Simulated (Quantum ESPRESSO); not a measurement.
# The valence band of TiS2 as photoemission sees it, part 9 of 22

Wanted: projected DOS of TiS2, weighted into photoemission and X-ray emission spectra, at several levels of theory.

Quantum ESPRESSO 7.5; DFT, PBE, plane waves, ultrasoft GBRV pseudopotentials, scalar-relativistic (the session's first sound run).

So far. Step 9 (With a Hubbard U: bands): At this level the gap is 0.53 eV on the path. Step 9 (With a Hubbard U: bands): The path shows an indirect gap of 0.53 eV (valence top at Γ, conduction bottom at L). The least direct gap is 0.99 eV.

The database entry behind the starting cell is an old determination (1949), so it need not match the best structure at ambient conditions.

### 10. With PBEsol: self-consistent run

This step: DFT, PBEsol, plane waves, ultrasoft GBRV pseudopotentials, scalar-relativistic (Quantum ESPRESSO 7.5).

The run is repeated with PBEsol on the same cell, to see how much the levels hang on the functional.

The input, scf.in:

```
&control
  calculation = 'scf'
  prefix = 'pes'
  outdir = './tmp'
  pseudo_dir = './pp'
  tprnfor = .true.
  tstress = .true.
/
&system
  ibrav = 0
  nat = 3
  ntyp = 2
  ecutwfc = 40.0
  ecutrho = 200.0
  occupations = 'smearing'
  nbnd = 22
  smearing = 'fd'
  degauss = 0.00147
/
&electrons
  conv_thr = 1.8e-08
  mixing_beta = 0.5
  electron_maxstep = 120
/
ATOMIC_SPECIES
Ti 47.8670 ti_pbesol_v1.4.uspp.F.UPF
S 32.0600 s_pbesol_v1.4.uspp.F.UPF
CELL_PARAMETERS angstrom
 3.412000000 0.000000000 0.000000000
 -1.706000000 2.954878678 0.000000000
 0.000000000 0.000000000 5.695000000
ATOMIC_POSITIONS crystal
Ti 0.000000000 0.000000000 0.000000000
S 0.666666667 0.333333333 0.750000000
S 0.333333333 0.666666667 0.250000000
K_POINTS automatic
12 12 6 0 0 0
```

Launch:

```console
$ OMP_NUM_THREADS=1 mpirun -n 4 pw.x -nk 4 -in scf.in > scf.out
```

What it wrote:

```text
[banner, memory and clock lines left out]
Program PWSCF v.7.5 starts

          URL

     Message from routine setup:
     using ibrav=0 with symmetry is DISCOURAGED, use correct ibrav instead

     G-vector sticks info

     bravais-lattice index     =            0
     lattice parameter (alat)  =       6.4477  a.u.
     unit-cell volume          =     387.4708 (a.u.)^3
     number of atoms/cell      =            3
     number of atomic types    =            2
     number of electrons       =        24.00
     number of Kohn-Sham states=           22
     kinetic-energy cutoff     =      40.0000  Ry
     charge density cutoff     =     200.0000  Ry
     scf convergence threshold =      1.8E-08
     mixing beta               =       0.5000
     number of iterations used =            8  plain     mixing
     Exchange-correlation= SLA  PW   PSX  PSC
                           (   1   4  10   8   0   0   0)

     celldm(1)=   6.447746  celldm(2)=   0.000000  celldm(3)=   0.000000
     celldm(4)=   0.000000  celldm(5)=   0.000000  celldm(6)=   0.000000

     crystal axes: (cart. coord. in units of alat)
               a(1) = (   1.000000   0.000000   0.000000 )
               a(2) = (  -0.500000   0.866025   0.000000 )
               a(3) = (   0.000000   0.000000   1.669109 )

     reciprocal axes: (cart. coord. in units 2 pi/alat)
               b(1) = (  1.000000  0.577350 -0.000000 )
               b(2) = (  0.000000  1.154701  0.000000 )
               b(3) = (  0.000000 -0.000000  0.599122 )

     PseudoPot. # 1 for Ti read from file:
     ./pp/ti_pbesol_v1.4.uspp.F.UPF
     Pseudo is Ultrasoft + core correction, Zval = 12.0
     Generated by new atomic code, or converted to UPF format
     Using radial grid of  851 points,  6 beta functions with:
                l(1) =   0
                l(2) =   0
                l(3) =   1
                l(4) =   1
                l(5) =   2
                l(6) =   2
     Q(r) pseudized with  6 coefficients,  rinner =    1.000   1.000   1.000
                                                       1.000   1.000

     PseudoPot. # 2 for S  read from file:
     ./pp/s_pbesol_v1.4.uspp.F.UPF
     Pseudo is Ultrasoft + core correction, Zval =  6.0
     Generated by new atomic code, or converted to UPF format
     Using radial grid of  907 points,  6 beta functions with:
                l(1) =   0
                l(2) =   0
                l(3) =   1
                l(4) =   1
                l(5) =   2
                l(6) =   2
     Q(r) pseudized with  8 coefficients,  rinner =    1.300   1.300   1.300
                                                       1.300   1.300

     atomic species   valence    mass     pseudopotential
     Ti               12.00    47.86700     Ti( 1.00)
     S                 6.00    32.06000     S ( 1.00)

     12 Sym. Ops., with inversion, found

   Cartesian axes

     site n.     atom                  positions (alat units)
         1        Ti     tau(   1) = (   0.0000000   0.0000000   0.0000000  )
         2        S      tau(   2) = (   0.5000000   0.2886751   1.2518318  )
         3        S      tau(   3) = (  -0.0000000   0.5773503   0.4172773  )

     number of k points=   100  Fermi-Dirac smearing, width (Ry)=  0.0015

     Number of k-points >= 100: set verbosity='high' to print them.

     Dense  grid:    18571 G-vectors     FFT dimensions: (  30,  30,  50)

     Smooth grid:    13225 G-vectors     FFT dimensions: (  25,  25,  45)

     Check: negative core charge=   -0.000003

     Initial potential from superposition of free atoms

     starting charge      22.9999, renormalised to      24.0000

     negative rho (up, down):  1.795E-03 0.000E+00
     Starting wfcs are   18 randomized atomic wfcs +    4 random wfcs

     per-process dynamical memory:    34.2 Mb

     Self-consistent Calculation

     iteration #  1     ecut=    40.00 Ry     beta= 0.50
     Davidson diagonalization with overlap
     ethr =  1.00E-02,  avg # of iterations =  5.6

     Threshold (ethr) on eigenvalues was too large:
     Diagonalizing with lowered threshold

     Davidson diagonalization with overlap
     ethr =  8.56E-04,  avg # of iterations =  1.5

     negative rho (up, down):  1.734E-03 0.000E+00

     total energy              =    -167.40276461 Ry
     estimated scf accuracy    <       0.22431718 Ry

     iteration #  2     ecut=    40.00 Ry     beta= 0.50
     Davidson diagonalization with overlap
     ethr =  9.35E-04,  avg # of iterations =  2.3

     negative rho (up, down):  1.676E-03 0.000E+00

     total energy              =    -167.45068765 Ry
     estimated scf accuracy    <       0.03923105 Ry

     iteration #  3     ecut=    40.00 Ry     beta= 0.50
     Davidson diagonalization with overlap
     ethr =  1.63E-04,  avg # of iterations =  3.9

     negative rho (up, down):  1.600E-03 0.000E+00

     total energy              =    -167.44919260 Ry
     estimated scf accuracy    <       0.12447186 Ry

     iteration #  4     ecut=    40.00 Ry     beta= 0.50
     Davidson diagonalization with overlap
     ethr =  1.63E-04,  avg # of iterations =  1.2

     negative rho (up, down):  1.505E-03 0.000E+00

     total energy              =    -167.46305049 Ry
     estimated scf accuracy    <       0.00216969 Ry

     iteration #  5     ecut=    40.00 Ry     beta= 0.50
     Davidson diagonalization with overlap
     ethr =  9.04E-06,  avg # of iterations =  5.7

     negative rho (up, down):  1.484E-03 0.000E+00

     total energy              =    -167.46324677 Ry
     estimated scf accuracy    <       0.00005591 Ry

     iteration #  6     ecut=    40.00 Ry     beta= 0.50
     Davidson diagonalization with overlap
     ethr =  2.33E-07,  avg # of iterations =  3.4

     negative rho (up, down):  1.480E-03 0.000E+00

     total energy              =    -167.46326415 Ry
     estimated scf accuracy    <       0.00000371 Ry

     iteration #  7     ecut=    40.00 Ry     beta= 0.50
     Davidson diagonalization with overlap
     ethr =  1.54E-08,  avg # of iterations =  3.7

     negative rho (up, down):  1.479E-03 0.000E+00

     total energy              =    -167.46326574 Ry
     estimated scf accuracy    <       0.00000007 Ry

     iteration #  8     ecut=    40.00 Ry     beta= 0.50
     Davidson diagonalization with overlap
     ethr =  3.07E-10,  avg # of iterations =  4.1

     negative rho (up, down):  1.479E-03 0.000E+00

     End of self-consistent calculation

     Number of k-points >= 100: set verbosity='high' to print the bands.

     the Fermi energy is     7.7224 ev

!    total energy              =    -167.46326580 Ry
     estimated scf accuracy    <          5.4E-09 Ry
     smearing contrib. (-TS)   =      -0.00006559 Ry
     internal energy E=F+TS    =    -167.46320021 Ry

     The total energy is F=E-TS. E is the sum of the following terms:
     one-electron contribution =     -77.54680878 Ry
     hartree contribution      =      46.71824888 Ry
     xc contribution           =     -34.53756564 Ry
     ewald contribution        =    -102.09707467 Ry

     convergence has been achieved in   8 iterations

     negative rho (up, down):  1.479E-03 0.000E+00

     Forces acting on atoms (cartesian axes, Ry/au):

     atom    1 type  1   force =     0.00000000    0.00000000    0.00000000
     atom    2 type  2   force =    -0.00000000    0.00000000    0.01110139
     atom    3 type  2   force =     0.00000000   -0.00000000   -0.01110139

     Total force =     0.015700     Total SCF correction =     0.000217

     Computing stress (Cartesian axis) and pressure

     negative rho (up, down):  1.479E-03 0.000E+00
          total   stress  (Ry/bohr**3)                   (kbar)     P=      -35.85
  -0.00027767   0.00000000  -0.00000000          -40.85        0.00       -0.00
   0.00000000  -0.00027767  -0.00000000            0.00      -40.85       -0.00
  -0.00000000  -0.00000000  -0.00017569           -0.00       -0.00      -25.84

     XML data file, charge density, pseudopotentials, collected wavefunctions

                                        0.00s GPU  (    1064 calls)
```

It took 11 s on 4 MPI ranks of Intel Xeon Platinum 8488C (Sapphire Rapids), shared host.

This step gave:

```yaml
free_energy: -2278.4538 eV
fermi_energy: 7.722 eV
pressure: -3.585 GPa
```

The run ends at a pressure of -3.58 GPa, with forces up to 0.29 eV/Å.

(Continued in part 10 of 22.)

[Logs are printed without paths, hosts, clocks, repeated set-up lines and the standing remarks that a program may print on its own settings, such as how far it seeks lower states.]

[Hosts, paths, dates, database ids (printed as entryN), source tags and the programs' standing remarks are cut or masked in the printed files.]

[Maps of the electrostatic potential energy from the unnamed code leave out the sawtooth potential of an applied field or a dipole correction, so their vacuum need not be flat; work functions include it.]

[Peak lists hold at most the 14 tallest peaks of each spectrum; further lines can be left out.]
